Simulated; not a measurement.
# Be_Zn (0) in a 72-atom cell of ZnO (P6_3mc)

How does the lattice of ZnO (P6_3mc) respond to Be_Zn at charge 0, and which states lie at the filling edge? The model is a cell of 72 host atoms with 1 Zn taken out and 1 Be put in.

Calculated with an electronic-structure code; plane-wave PAW DFT, r2SCAN; relaxation and single points of a defect supercell.

### 1. The starting structure

The cell holds 72 atoms: 35 Zn, 36 O and 1 Be. Its edges and angles: a = 9.705 Å, b = 9.705 Å, c = 10.424 Å, α = 90.0°, β = 90.0°, γ = 120.0°. It derives from ZnO (space group P6_3mc). Nearest the centre at fractional (0.444, 0.556, 0.500): Be38 at 0.00 Å, O11 at 1.97 Å, O43 at 1.97 Å, O35 at 1.97 Å, O40 at 1.98 Å, Zn9 at 3.21 Å, Zn41 at 3.21 Å, Zn13 at 3.21 Å.

Coordinates:

```xyz
72
Lattice="9.7047 0.0000 0.0000 -4.8523 8.4045 0.0000 0.0000 0.0000 10.4244" Properties=species:S:1:pos:R:3 pbc="T T T"
Zn    1.6174    0.9338    2.6083
Zn    0.0000    1.8677    0.0022
O     1.6174    0.9338    4.5862
O     0.0000    1.8677    1.9801
Zn    1.6174    0.9338    7.8205
Zn    0.0000    1.8677    5.2144
O     1.6174    0.9338    9.7984
O     0.0000    1.8677    7.1923
Zn    0.0000    3.7353    2.6083
Zn   -1.6174    4.6692    0.0022
O     0.0000    3.7353    4.5862
O    -1.6174    4.6692    1.9801
Zn    0.0000    3.7353    7.8205
Zn   -1.6174    4.6692    5.2144
O     0.0000    3.7353    9.7984
O    -1.6174    4.6692    7.1923
Zn   -1.6174    6.5368    2.6083
Zn   -3.2349    7.4707    0.0022
O    -1.6174    6.5368    4.5862
O    -3.2349    7.4707    1.9801
Zn   -1.6174    6.5368    7.8205
Zn   -3.2349    7.4707    5.2144
O    -1.6174    6.5368    9.7984
O    -3.2349    7.4707    7.1923
Zn    4.8523    0.9338    2.6083
Zn    3.2349    1.8677    0.0022
O     4.8523    0.9338    4.5862
O     3.2349    1.8677    1.9801
Zn    4.8523    0.9338    7.8205
Zn    3.2349    1.8677    5.2144
O     4.8523    0.9338    9.7984
O     3.2349    1.8677    7.1923
Zn    3.2349    3.7353    2.6083
Zn    1.6174    4.6692    0.0022
O     3.2349    3.7353    4.5862
O     1.6174    4.6692    1.9801
Zn    3.2349    3.7353    7.8205
Be    1.6174    4.6692    5.2144
O     3.2349    3.7353    9.7984
O     1.6174    4.6692    7.1923
Zn    1.6174    6.5368    2.6083
Zn    0.0000    7.4707    0.0022
O     1.6174    6.5368    4.5862
O     0.0000    7.4707    1.9801
Zn    1.6174    6.5368    7.8205
Zn    0.0000    7.4707    5.2144
O     1.6174    6.5368    9.7984
O     0.0000    7.4707    7.1923
Zn    8.0872    0.9338    2.6083
Zn    6.4698    1.8677    0.0022
O     8.0872    0.9338    4.5862
O     6.4698    1.8677    1.9801
Zn    8.0872    0.9338    7.8205
Zn    6.4698    1.8677    5.2144
O     8.0872    0.9338    9.7984
O     6.4698    1.8677    7.1923
Zn    6.4698    3.7353    2.6083
Zn    4.8523    4.6692    0.0022
O     6.4698    3.7353    4.5862
O     4.8523    4.6692    1.9801
Zn    6.4698    3.7353    7.8205
Zn    4.8523    4.6692    5.2144
O     6.4698    3.7353    9.7984
O     4.8523    4.6692    7.1923
Zn    4.8523    6.5368    2.6083
Zn    3.2349    7.4707    0.0022
O     4.8523    6.5368    4.5862
O     3.2349    7.4707    1.9801
Zn    4.8523    6.5368    7.8205
Zn    3.2349    7.4707    5.2144
O     4.8523    6.5368    9.7984
O     3.2349    7.4707    7.1923
```

The host's dielectric constants go in as inputs: (5.30, 5.30, 5.34) for the electrons alone, (10.07, 10.07, 10.93) with the ions, from a response run on this crystal (DFPT, PBEsol) at that run's own cell.

The cell's shortest repeat is 9.7 Å.

### 2. Geometry, r2SCAN

Each atom starts 0.05 Å or so off its site in a random direction: a symmetric start keeps its symmetry, and would miss off-centre moves and Jahn–Teller distortions. Forces are taken at one point at (¼, ¼, ¼).

File q0.relax/input.yaml:

```yaml
crystal:
  lattice:
    - [3.23489549, 0.0, 0.0]
    - [-1.61744775, 2.80150168, 0.0]
    - [0.0, 0.0, 5.2122085]
  atoms:
    - { symbol: Zn, position: [0.66666667, 0.33333333, 0.50041752] }
    - { symbol: Zn, position: [0.33333333, 0.66666667, 0.00041752] }
    - { symbol: O, position: [0.66666667, 0.33333333, 0.87989248] }
    - { symbol: O, position: [0.33333333, 0.66666667, 0.37989248] }
  supercell: [3, 3, 2]
  defects: [{ substitution: { at: 37, symbol: Be } }]
basis:
  ecutwfc: 500
  xc_grid: 2
hamiltonian:
  xc: r2scan
  pseudopotentials: { kind: paw, paw: { folder: soft_1 } }
kpoints:
  mp_grid: { grid: [1, 1, 1], shift: [0.25, 0.25, 0.25] }
scf:
  occupations: { method: fixed }
  max_iter: 60
output:
  forces: true
  charged_corrections: { epsilon: [5.3, 5.3, 5.34], static_epsilon: [10.07, 10.07, 10.93] }
relax:
  f_tol: 0.02
  max_steps: 80
  random_displacement: { amplitude: 0.05, seed: 8269 }
checkpoint:
  write: "../q0.relax.run"
  compress: false
  write_wavefunctions: true
  write_every: 100000
```

Command:

```bash
> dft run input.yaml --threads 4 --pin off --max-ram 15073MiB --backend cpu --events-out ev --progress --plain --runs-dir out
```

Numbers of over 12 decimals in the logs are rounded to 6 here.

Log:

```text
[... repeated set-up lines and file paths are left out, and long positions are rounded to six places ...]
Engine: dft, aarch64-unknown-linux-gnu
Pseudopotentials: kind: paw
Pseudopotential: Zn, paw, valence charge 12, recommended cutoff 500 eV (meta_gga), soft_1/Zn.paw
Pseudopotential: O, paw, valence charge 6, recommended cutoff 500 eV (meta_gga), soft_1/O.paw
Pseudopotential: Be, paw, valence charge 2, recommended cutoff 500 eV (meta_gga), soft_1/Be.paw
Functional definition: r2SCAN
  parameter k0 = 0.174
  parameter k1 = 0.065
  parameter a1 = 4.9479
  exchange = r2scan_x(k0 = k0, k1 = k1, a1 = a1)
  correlation = r2scan_c
Crystal: 72 atoms, lattice volume = 850.248 Å³
Basis set: ecut = 500 eV, 21561 PW (Γ), exchange–correlation on 144×144×160 points (8 copies of the dense FFT grid, shifted against one another)
Bands: 391, of which v1, the nominal top of the filled ones, is band 319 counted from 1 (318 counted from 0)
Symmetry: 1 space group operations
k-points: 1
Non-local potential: Zn, projectors of the file, l = 0: 2, l = 1: 2, l = 2: 3, l = 3: 1
Non-local potential: O, projectors of the file, l = 0: 2, l = 1: 2, l = 2: 1
Non-local potential: Be, projectors of the file, l = 0: 2, l = 1: 2, l = 2: 1
PAW form: soft (Blöchl's): semilocal exchange-correlation on the pseudo side does not see the compensation charge
PAW frozen core: Zn, regenerated for the run's functional (the file was generated under x = pbe(κ = 0.804, μ = 0.219515), c = pbe(β = 0.066725))
PAW frozen core: O, regenerated for the run's functional (the file was generated under x = pbe(κ = 0.804, μ = 0.219515), c = pbe(β = 0.066725))
PAW frozen core: Be, regenerated for the run's functional (the file was generated under x = pbe(κ = 0.804, μ = 0.219515), c = pbe(β = 0.066725))
PAW one-centre angular grid: Zn, 590 points (default); XC on 160 Gauss nodes
PAW one-centre angular grid: O, 302 points (default); XC on 160 Gauss nodes
PAW one-centre angular grid: Be, 302 points (default); XC on 224 Gauss nodes
Initial density: superposition of atomic densities (chi_scale 0.1, normalization cell, long waves kept (reshape's long-wave potential 0.22 eV rms))
Initial wavefunctions: pseudopotential atomic-orbital guess
Functional: x = r2scan, c = r2scan; τ floored in thin density (d = 2e-4 eV/Å³)
SCF iter   1: F=—  HF=-137003.990631 eV  |F-HF|=—  |Δ(HF+E_count)|=         —  Δρ=1.25e-1  dr2=7.09e1  dr2_τ=1.56e0  ethr=3.10e-3  ⟨swp⟩=4.0  Hψ=1425  notcnv=0  defer=69
preconditioner: auto → Resta (q_TF=auto, 2.601 Å⁻¹)  ε∞=5.6  [insulator: Δε(μ)=3.243 eV  Ē_g=14.918 eV  n_scr=242 (ndim 8)  ℏωp=32.2 eV  f_vac=0.000  ε∞_Penn≈5.6]
SCF iter   2: F=—  HF=-136986.216068 eV  |F-HF|=—  |Δ(HF+E_count)|=    1.78e1  Δρ=3.03e-2  dr2=7.00e0  dr2_τ=3.15e-1  ethr=3.10e-3  ⟨swp⟩=3.0  Hψ=718  notcnv=0  defer=69
SCF iter   3: F=—  HF=-136985.335665 eV  |F-HF|=—  |Δ(HF+E_count)|=   8.80e-1  Δρ=2.14e-2  dr2=3.25e0  dr2_τ=7.11e-2  ethr=1.10e-3  ⟨swp⟩=2.0  Hψ=712  notcnv=0  defer=69
SCF iter   4: F=—  HF=-136985.343260 eV  |F-HF|=—  |Δ(HF+E_count)|=   7.60e-3  Δρ=8.43e-3  dr2=2.96e-1  dr2_τ=1.12e-2  ethr=5.09e-4  ⟨swp⟩=3.0  Hψ=612  notcnv=0  defer=70
SCF iter   5: F=—  HF=-136985.551830 eV  |F-HF|=—  |Δ(HF+E_count)|=   2.09e-1  Δρ=3.61e-3  dr2=9.74e-2  dr2_τ=5.66e-3  ethr=4.64e-5  ⟨swp⟩=2.0  Hψ=711  notcnv=0  defer=70
SCF iter   6: F=—  HF=-136985.525703 eV  |F-HF|=—  |Δ(HF+E_count)|=   2.61e-2  Δρ=1.48e-3  dr2=9.96e-3  dr2_τ=1.13e-4  ethr=1.53e-5  ⟨swp⟩=2.0  Hψ=642  notcnv=0  defer=70
SCF iter   7: F=—  HF=-136985.529951 eV  |F-HF|=—  |Δ(HF+E_count)|=   4.25e-3  Δρ=5.21e-4  dr2=1.56e-3  dr2_τ=7.44e-5  ethr=1.56e-6  ⟨swp⟩=2.0  Hψ=641  notcnv=0  defer=70
SCF iter   8: F=—  HF=-136985.529805 eV  |F-HF|=—  |Δ(HF+E_count)|=   1.46e-4  Δρ=2.85e-4  dr2=4.21e-4  dr2_τ=3.05e-5  ethr=2.44e-7  ⟨swp⟩=2.0  Hψ=644  notcnv=0  defer=70
SCF iter   9: F=—  HF=-136985.529646 eV  |F-HF|=—  |Δ(HF+E_count)|=   1.59e-4  Δρ=5.52e-5  dr2=2.17e-5  dr2_τ=9.67e-7  ethr=6.60e-8  ⟨swp⟩=2.0  Hψ=637  notcnv=0  defer=70
SCF iter  10: F=—  HF=-136985.529651 eV  |F-HF|=—  |Δ(HF+E_count)|=   4.96e-6  Δρ=4.30e-5  dr2=1.05e-5  dr2_τ=9.59e-7  ethr=1.57e-9  ⟨swp⟩=4.0  Hψ=1316  notcnv=0
SCF iter  11: F=-136985.529647 eV  HF=-136985.529649 eV  |F-HF|=1.48e-6  |Δ(HF+E_count)|=   2.11e-6  Δρ=1.99e-5  dr2=1.81e-6  dr2_τ=1.09e-7  ethr=1.57e-9  ⟨swp⟩=4.0  Hψ=1133  notcnv=0
SCF 1 converged in 11 iterations: F = -136985.529647 eV  dr2 = 1.81e-6
  greatest PAW one-centre occupation: 0.987 electrons in one spin orbital (limit 2), on the Zn atom at site 36 (counted from 0), in its partial waves of l = 2
relax step   1: F+E_penalty+E_count = -136985.52964731 eV  Δ(F+E_penalty+E_count) = +0.000e0 eV  max|allowed force component| = 2.620e0 eV/Å  Δτ_max = 0.0000 Å  (11 SCF iters, dr2 threshold 1.00e-5 eV, accepted)
[... the SCF cycles and remarks between the steps are left out from here to the last step ...]
relax step   2: F+E_penalty+E_count = -136987.10077981 eV  Δ(F+E_penalty+E_count) = -1.571e0 eV  max|allowed force component| = 1.440e0 eV/Å  Δτ_max = 0.1535 Å  (7 SCF iters, dr2 threshold 1.00e-4 eV, accepted)
relax step   3: F+E_penalty+E_count = -136987.78431065 eV  Δ(F+E_penalty+E_count) = -6.835e-1 eV  max|allowed force component| = 1.300e-1 eV/Å  Δτ_max = 0.1376 Å  (7 SCF iters, dr2 threshold 1.00e-4 eV, accepted)
relax step   4: F+E_penalty+E_count = -136987.79653533 eV  Δ(F+E_penalty+E_count) = -1.222e-2 eV  max|allowed force component| = 3.802e-2 eV/Å  Δτ_max = 0.0177 Å  (7 SCF iters, dr2 threshold 1.06e-6 eV, accepted)
relax step   5: F+E_penalty+E_count = -136987.79620751 eV  Δ(F+E_penalty+E_count) = +3.278e-4 eV  max|allowed force component| = 4.420e-2 eV/Å  Δτ_max = 0.0066 Å  (7 SCF iters, rejected (line search))
SCF iter   1: F=—  HF=-136987.794676 eV  |F-HF|=—  |Δ(HF+E_count)|=         —  Δρ=6.55e-4  dr2=1.67e-3  dr2_τ=8.57e-3  ethr=2.48e-6  ⟨swp⟩=5.0  Hψ=883  notcnv=0  defer=70
SCF iter   2: F=—  HF=-136987.796262 eV  |F-HF|=—  |Δ(HF+E_count)|=   1.59e-3  Δρ=3.49e-4  dr2=4.02e-4  dr2_τ=1.18e-5  ethr=2.62e-7  ⟨swp⟩=2.0  Hψ=747  notcnv=0  defer=70
SCF iter   3: F=—  HF=-136987.796285 eV  |F-HF|=—  |Δ(HF+E_count)|=   2.30e-5  Δρ=7.23e-5  dr2=2.76e-5  dr2_τ=3.90e-6  ethr=6.30e-8  ⟨swp⟩=2.0  Hψ=573  notcnv=0  defer=68
SCF iter   4: F=—  HF=-136987.796944 eV  |F-HF|=—  |Δ(HF+E_count)|=   6.58e-4  Δρ=2.69e-5  dr2=4.46e-6  dr2_τ=6.12e-7  ethr=4.33e-9  ⟨swp⟩=2.0  Hψ=644  notcnv=0  defer=66
SCF iter   5: F=—  HF=-136987.796944 eV  |F-HF|=—  |Δ(HF+E_count)|=  4.07e-10  Δρ=9.35e-6  dr2=7.83e-7  dr2_τ=2.23e-8  ethr=6.99e-10  ⟨swp⟩=2.0  Hψ=644  notcnv=0  defer=66
SCF iter   6: F=—  HF=-136987.796944 eV  |F-HF|=—  |Δ(HF+E_count)|=   2.62e-7  Δρ=7.11e-6  dr2=2.97e-7  dr2_τ=1.40e-8  ethr=1.23e-10  ⟨swp⟩=2.0  Hψ=644  notcnv=0  defer=66
SCF iter   7: F=-136987.796944 eV  HF=-136987.796944 eV  |F-HF|=8.73e-11  |Δ(HF+E_count)|=   1.24e-7  Δρ=1.36e-6  dr2=1.29e-8  dr2_τ=5.03e-10  ethr=1.57e-11  ⟨swp⟩=2.0  Hψ=1325  notcnv=0
SCF 6 converged in 7 iterations: F = -136987.796944 eV  dr2 = 1.29e-8
relax step   6: F+E_penalty+E_count = -136987.79694397 eV  Δ(F+E_penalty+E_count) = -4.086e-4 eV  max|allowed force component| = 9.501e-3 eV/Å  Δτ_max = 0.0032 Å  (7 SCF iters, accepted)
NSCF: frozen V_eff on 1 k-points
the band table was solved once a step of the walk had ended and its energy, with any forces and stress, was formed, with the checks that follow a solve (1534 applications of the Hamiltonian). They found nothing against the state; [...]
iter 1 solved again at ethr=2.03e-12 eV; its pass at ethr=3.10e-3 eV (dr2=1.29e-8 eV) is discarded
SCF iter   1: F=—  HF=-136987.796944 eV  |F-HF|=—  |Δ(HF+E_count)|=         —  Δρ=1.36e-6  dr2=1.29e-8  dr2_τ=5.03e-10  ethr=2.03e-12  ⟨swp⟩=2.0  Hψ=1378  notcnv=0
SCF iter   2: F=-136987.796944 eV  HF=-136987.796944 eV  |F-HF|=6.69e-10  |Δ(HF+E_count)|=   2.65e-9  Δρ=7.99e-7  dr2=6.07e-9  dr2_τ=1.63e-10  ethr=2.03e-12  ⟨swp⟩=2.0  Hψ=714  notcnv=0
SCF 7 converged in 2 iterations: F = -136987.796944 eV  dr2 = 6.07e-9
NSCF: frozen V_eff on 1 k-points
the band table was solved once a step of the walk had ended and its energy, with any forces and stress, was formed, with the checks that follow a solve (1102 applications of the Hamiltonian). They found nothing against the state; [...]
SCF converged after 2 iterations
Free energy (F): -136987.796944 eV
Harris-Foulkes:  -136987.796944 eV  (|F-HF|=6.69e-10)
Internal energy: -136987.796944 eV  (E = F + TS)
E sigma→0 (E₀):  -136987.796944 eV
Fermi energy:    6.522734 eV
--- Per-component energies (eV) ---
  E_band       = 738.847489
  E_kinetic    = 11199.661864
  E_local      = -78609.866594  (includes V_loc(G=0)·N_el)
  E_nonlocal   = 30984.315290
  E_hartree    = 29659.977370
  E_xc         = -4990.692815
  E_vxc        = -5452.105895  (∫ρ·V_xc dr)
  E_paw        = -73145.940476  (= ΣΔE_a)
  E_vpaw       = -17024.882366  (= ΣTr[D̂ρ^β])
  E_aug_tail   = 0.011857  (compensation charges beyond the density's cutoff)
  E_vtau       = 321.759104  (kinetic-family band-sum trace: ∫τ·v_τ [+ j·A + Jᵃ·Aᵃ] dr)
  E_ewald      = -52077.709943
  E_core_change = -7.553498  (= ΣΔE_core)
  E_smearing   = -0.000000  (= −TS)
  E_closure    = -0.000000  (closes the sum)
  Σ components = -136987.796944   (vs F -136987.796944, Δ=0.00e0)
--- Forces (eV/Å), atoms counted from 1 ---
  atom   1  Zn    -0.00196728    -0.00145096     0.00182827
  atom   2  Zn     0.00155735    -0.00078582     0.00028686
  [... 6 atoms left out ...]
  atom   9  Zn    -0.00080894     0.00037559     0.00167804
  [... 1 atom left out ...]
  atom  11  O     -0.00363270     0.00076527     0.00019082
  [... 1 atom left out ...]
  atom  13  Zn    -0.00314278    -0.00260657     0.00159061
  [... 19 atoms left out ...]
  atom  33  Zn    -0.00056460    -0.00275856     0.00064533
  [... 1 atom left out ...]
  atom  35  O      0.00521251    -0.00137043     0.00130723
  [... 2 atoms left out ...]
  atom  38  Be    -0.00133295    -0.00044371     0.00944768
  [... 1 atom left out ...]
  atom  40  O      0.00102577    -0.00052761    -0.00865009
  atom  41  Zn     0.00005946    -0.00080995    -0.00022170
  [... 1 atom left out ...]
  atom  43  O     -0.00044992     0.00453358    -0.00078285
  [... 1 atom left out ...]
  atom  45  Zn     0.00013705     0.00111690     0.00204823
  [... 27 atoms left out ...]
  max |Σ_I F_I| component: 4.05e-3 eV/Å
--- Band table (eV) ---
  k-point 0: bands = ["-12.2115", "-12.0960", "-12.0601", "-12.0284", [... 383 left out ...] "17.5881", "17.5999", "17.6592", "17.6673"]
--- Relaxed structure (6 steps of the walk, 5 accepted, 0 SCFs on fresh bases) ---
  F+E_penalty+E_count = -136987.79694397 eV   max|allowed force component| = 9.501e-3 eV/Å
  atoms:
    - { symbol: Zn, position: [0.222628, 0.110876, 0.249757] }
    - { symbol: Zn, position: [0.111972, 0.224613, 0.000910] }
    [... 6 atoms left out ...]
    - { symbol: Zn, position: [0.227725, 0.446480, 0.257668] }
    [... 1 atom left out ...]
    - { symbol: O, position: [0.250763, 0.458727, 0.449055] }
    [... 1 atom left out ...]
    - { symbol: Zn, position: [0.227937, 0.446590, 0.743529] }
    [... 19 atoms left out ...]
    - { symbol: Zn, position: [0.553181, 0.446533, 0.257641] }
    [... 1 atom left out ...]
    - { symbol: O, position: [0.541265, 0.458187, 0.449060] }
    [... 2 atoms left out ...]
    - { symbol: Be, position: [0.444522, 0.555111, 0.502621] }
    [... 1 atom left out ...]
    - { symbol: O, position: [0.444626, 0.555048, 0.665403] }
    - { symbol: Zn, position: [0.553061, 0.771878, 0.257700] }
    [... 1 atom left out ...]
    - { symbol: O, position: [0.540781, 0.748774, 0.449071] }
    [... 1 atom left out ...]
    - { symbol: Zn, position: [0.553087, 0.771761, 0.743581] }
    [... 27 atoms left out ...]
```

Elapsed: 3.8 min, on 4 threads of Arm Neoverse V1, shared host; peak memory 2.8 GiB.

The steps of the relaxation:

```
step  energy less that of the first step (eV)  largest force component (eV/Å)
   1                                   0.0000                          2.6202
   2                                  -1.5711                          1.4400
   3                                  -2.2547                          0.1300
   4                                  -2.2669                          0.0380
   5                                  -2.2666                          0.0442
   6                                  -2.2673                          0.0095
```

Relaxation step 5 was tried and not accepted.

The atoms that moved most (Å, from the sites as typed, ahead of the random displacement, the mean shift of all atoms taken out):

| atom | dx | dy | dz | length |
| --- | --- | --- | --- | --- |
| O40 | 0.002 | -0.001 | -0.260 | 0.260 |
| O43 | -0.005 | -0.240 | 0.091 | 0.257 |
| O11 | 0.206 | 0.124 | 0.091 | 0.257 |
| O35 | -0.207 | 0.119 | 0.091 | 0.256 |
| Zn13 | 0.043 | 0.022 | -0.074 | 0.088 |
| Zn41 | 0.003 | -0.046 | 0.074 | 0.087 |
| Zn9 | 0.042 | 0.021 | 0.074 | 0.087 |
| Zn45 | 0.003 | -0.047 | -0.073 | 0.087 |

The largest force component ends at 0.0095 eV/Å, within the tolerance of 0.02 eV/Å. The energy fell by 2.27 eV, counted from the randomly displaced start.

Neighbours of Be38 at the end:

```
atom  distance (Å)
 O40         1.697
 O43         1.721
 O35         1.721
 O11         1.722
Zn13         3.102
Zn45         3.102
Zn37         3.105
Zn41         3.136
 Zn9         3.137
Zn33         3.139
Zn62         3.176
Zn30         3.177
Zn70         3.178
 Zn6         3.179
Zn46         3.183
Zn14         3.183
```

(Continued in part 2 of 2.)

[Logs are printed without paths, hosts, clocks, repeated set-up lines and the standing remarks that a program may print on its own settings, such as how far it seeks lower states.]

[Hosts, paths, dates, database ids (printed as entryN), source tags and the programs' standing remarks are cut or masked in the printed files.]

[A defect's name tells the site on which it was built; relaxed atoms can leave that site.]

[For some hosts the program warned that the k-mesh of the response run may be too coarse for force constants and the static dielectric constant; such warnings are not shown here.]
